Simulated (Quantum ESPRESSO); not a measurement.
# MnAs: where do free moments turn?, part 2 of 2

Aim: see whether a non-collinear arrangement of the moments of MnAs lies under the collinear ones.

Quantum ESPRESSO 7.5; LDA; plane waves with GBRV 1.5 LDA potentials, no spin-orbit coupling.

So far, absolute magnetization (μB): step 2 (start 1: collinear parallel) 6.59; step 3 (start 2: random 1) 6.12.

The database entry behind the starting cell differs from later determinations by our own check (0.1 to 0.3 % short, probably kX units), so it need not match the best structure at ambient conditions.

### Step 4. Start 3: random 2

File pw.in:

```
&CONTROL
  calculation = 'scf'
  prefix = 'pwscf'
  outdir = './tmp'
  pseudo_dir = './pseudo'
  disk_io = 'nowf'
/
&SYSTEM
  ibrav = 0
  celldm(1) = 8
  nat = 4
  ntyp = 3
  ecutwfc = 34
  ecutrho = 238
  nbnd = 56
  occupations = 'smearing'
  smearing = 'fd'
  degauss = 0.00734986
  noncolin = .true.
  starting_magnetization(1) = 0.2333
  angle1(1) = 82.875
  angle2(1) = -175.491
  starting_magnetization(2) = 0.2333
  angle1(2) = 140.812
  angle2(2) = -69.041
  starting_magnetization(3) = 0
  nosym = .true.
/
&ELECTRONS
  conv_thr = 4d-08
  electron_maxstep = 150
  mixing_beta = 0.3
/
ATOMIC_SPECIES
Mn1    54.9380 mn_lda_v1.5.uspp.F.UPF
Mn2    54.9380 mn_lda_v1.5.uspp.F.UPF
As     74.9216 as_lda_v1.uspp.F.UPF
CELL_PARAMETERS alat
   0.8763604902952    0.0000000000000    0.0000000000000
  -0.4381802451476    0.7589504474591    0.0000000000000
   0.0000000000000    0.0000000000000    1.3443039219057
ATOMIC_POSITIONS crystal
Mn1     0.0000000000    0.0000000000    0.0000000000
Mn2     0.0000000000    0.0000000000    0.5000000000
As      0.3333333333    0.6666666667    0.2500000000
As      0.6666666667    0.3333333333    0.7500000000
K_POINTS automatic
5 5 3 0 0 0
```

Started as:

```bash
> OMP_NUM_THREADS=1 mpirun -n 4 pw.x -nk 4 -in pw.in > pw.out
```

The program printed:

```text
     [... lines left out ...]
Program PWSCF v.7.5 starts
     [... lines left out ...]
     number of atoms/cell      =            4
     [... lines left out ...]
     number of electrons       =        40.00
     number of Kohn-Sham states=           56
     kinetic-energy cutoff     =      34.0000  Ry
     charge density cutoff     =     238.0000  Ry
     scf convergence threshold =      4.0E-08
     [... lines left out ...]
     Noncollinear calculation without spin-orbit
     [... lines left out ...]
     No symmetry found
     [... lines left out ...]
     number of k points=    75  Fermi-Dirac smearing, width (Ry)=  0.0073
     [... lines left out ...]
     iteration #147     ecut=    34.00 Ry     beta= 0.30
     [... lines left out ...]
     atom number    1 relative position :    0.0000   0.0000   0.0000
     [... lines left out ...]
     magnetization :         -1.888530   -1.661447   -1.621466
     [... lines left out ...]
     atom number    2 relative position :    0.0000   0.0000   0.6722
     [... lines left out ...]
     magnetization :         -1.902407   -1.655794   -1.611174
     [... lines left out ...]
     atom number    3 relative position :   -0.0000   0.5060   0.3361
     [... lines left out ...]
     magnetization :          0.059569    0.052125    0.050796
     [... lines left out ...]
     atom number    4 relative position :    0.4382   0.2530   1.0082
     [... lines left out ...]
     magnetization :          0.059570    0.052126    0.050796
     [... lines left out ...]
     the Fermi energy is    10.7784 ev
!    total energy              =    -502.00367610 Ry
     estimated scf accuracy    <       0.00000002 Ry
     smearing contrib. (-TS)   =      -0.00833333 Ry
     [... lines left out ...]
     total magnetization       =    -3.83    -3.35    -3.27 Bohr mag/cell
     absolute magnetization    =     6.59 Bohr mag/cell
     convergence has been achieved in 147 iterations
```

It took 20 min on 4 MPI ranks of Arm Neoverse V1, shared host; peak memory 0.59 GiB.

Spin moment in the atom's sphere by atom:

```
atom  x (μB)  y (μB)  z (μB)  size
 Mn1   -1.89   -1.66   -1.62  2.99
 Mn2   -1.90   -1.66   -1.61  2.99
 As3    0.06    0.05    0.05  0.09
 As4    0.06    0.05    0.05  0.09
```

Read from the output:

```yaml
smearing_term_ts: 0.1134 eV
magnetization: -3.831, -3.352, -3.267 μB
absolute_magnetization: 6.594 μB
final_state: ferromagnetic
```

### Step 5. Start 4: collinear alternating

Edit pw.in of step 4 so:

```diff
@@ -20,9 +20,8 @@
   starting_magnetization(1) = 0.2333
-  angle1(1) = 82.875
-  angle2(1) = -175.491
+  angle1(1) = 0
+  angle2(1) = 0
   starting_magnetization(2) = 0.2333
-  angle1(2) = 140.812
-  angle2(2) = -69.041
+  angle1(2) = 180
+  angle2(2) = 0
   starting_magnetization(3) = 0
-  nosym = .true.
 /
```

The program printed:

```text
     [... lines left out ...]
Program PWSCF v.7.5 starts
     [... lines left out ...]
     number of atoms/cell      =            4
     [... lines left out ...]
     number of electrons       =        40.00
     number of Kohn-Sham states=           56
     kinetic-energy cutoff     =      34.0000  Ry
     charge density cutoff     =     238.0000  Ry
     scf convergence threshold =      4.0E-08
     [... lines left out ...]
     Noncollinear calculation without spin-orbit
     [... lines left out ...]
     12 Sym. Ops., with inversion, found
     [... lines left out ...]
     number of k points=    12  Fermi-Dirac smearing, width (Ry)=  0.0073
     [... lines left out ...]
     iteration # 13     ecut=    34.00 Ry     beta= 0.30
     [... lines left out ...]
     atom number    1 relative position :    0.0000   0.0000   0.0000
     [... lines left out ...]
     magnetization :          0.000000   -0.000000    2.808811
     [... lines left out ...]
     atom number    2 relative position :    0.0000   0.0000   0.6722
     [... lines left out ...]
     magnetization :          0.000000    0.000000   -2.808914
     [... lines left out ...]
     atom number    3 relative position :   -0.0000   0.5060   0.3361
     [... lines left out ...]
     magnetization :         -0.000000    0.000000    0.000005
     [... lines left out ...]
     atom number    4 relative position :    0.4382   0.2530   1.0082
     [... lines left out ...]
     magnetization :         -0.000000    0.000000    0.000005
     [... lines left out ...]
     the Fermi energy is    10.7017 ev
!    total energy              =    -501.99944704 Ry
     estimated scf accuracy    <       0.00000001 Ry
     smearing contrib. (-TS)   =      -0.00766612 Ry
     [... lines left out ...]
     total magnetization       =     0.00    -0.00    -0.00 Bohr mag/cell
     absolute magnetization    =     6.12 Bohr mag/cell
     convergence has been achieved in  13 iterations
```

The job ended after 16 s (4 MPI ranks; peak memory 0.47 GiB).

Spin moment in the atom's sphere by atom:

```
atom  x (μB)  y (μB)  z (μB)  size
 Mn1    0.00    0.00    2.81  2.81
 Mn2    0.00    0.00   -2.81  2.81
 As3    0.00    0.00    0.00  0.00
 As4    0.00    0.00    0.00  0.00
```

This step gave:

```
smearing term TS       : 0.1043 eV
magnetization          : 0, 0, 0 μB
absolute magnetization : 6.12 μB
final state            : antiferromagnetic
```

### Step 6. Ranking

Textures, by row:

```
                start        final state  energy over the lowest (meV a seeded atom)  smallest moment (μB)  largest moment (μB)  net moment (μB a cell)  angles to the first moment (degrees)
   collinear parallel      ferromagnetic                                           0                 2.992                2.992                   6.047                                     0
             random 1  antiferromagnetic                                       28.77                 2.808                2.808                 0.01155                                   180
             random 2      ferromagnetic                                           0                 2.993                2.993                   6.048                                     0
collinear alternating  antiferromagnetic                                       28.77                 2.809                2.809                       0                                   180
```

### Step 7. Outcome

```yaml
lowest_start: collinear parallel and random 2
its_final_state: ferromagnetic
its_moments: 2.99 μB
its_net_moment: 6.05 μB a cell
```

No finished start ends non-collinear. The mesh is coarse, so differences of some ten meV can be noise where moments are itinerant. Without spin–orbit coupling only the angles between moments matter. The cell holds only so many moments, so longer spirals cannot form in it. Energies are free energies at an electronic temperature of 1160 K, which lowers moments and differences where the moments are itinerant. The cutoff lies under the 40 Ry that these files are usually run at.

[Logs and program files are shortened in this print: banners, set-up blocks, solver, clock and traceback lines can be left out without a mark of their own.]

[Logs are printed without paths, hosts, clocks, repeated set-up lines and the standing remarks that a program may print on its own settings, such as how far it seeks lower states.]

[Hosts, paths, dates, database ids (printed as entryN), source tags and the programs' standing remarks are cut or masked in the printed files.]

[Where a cell is said to come from a database of computed structures, the database is the Materials Project.]
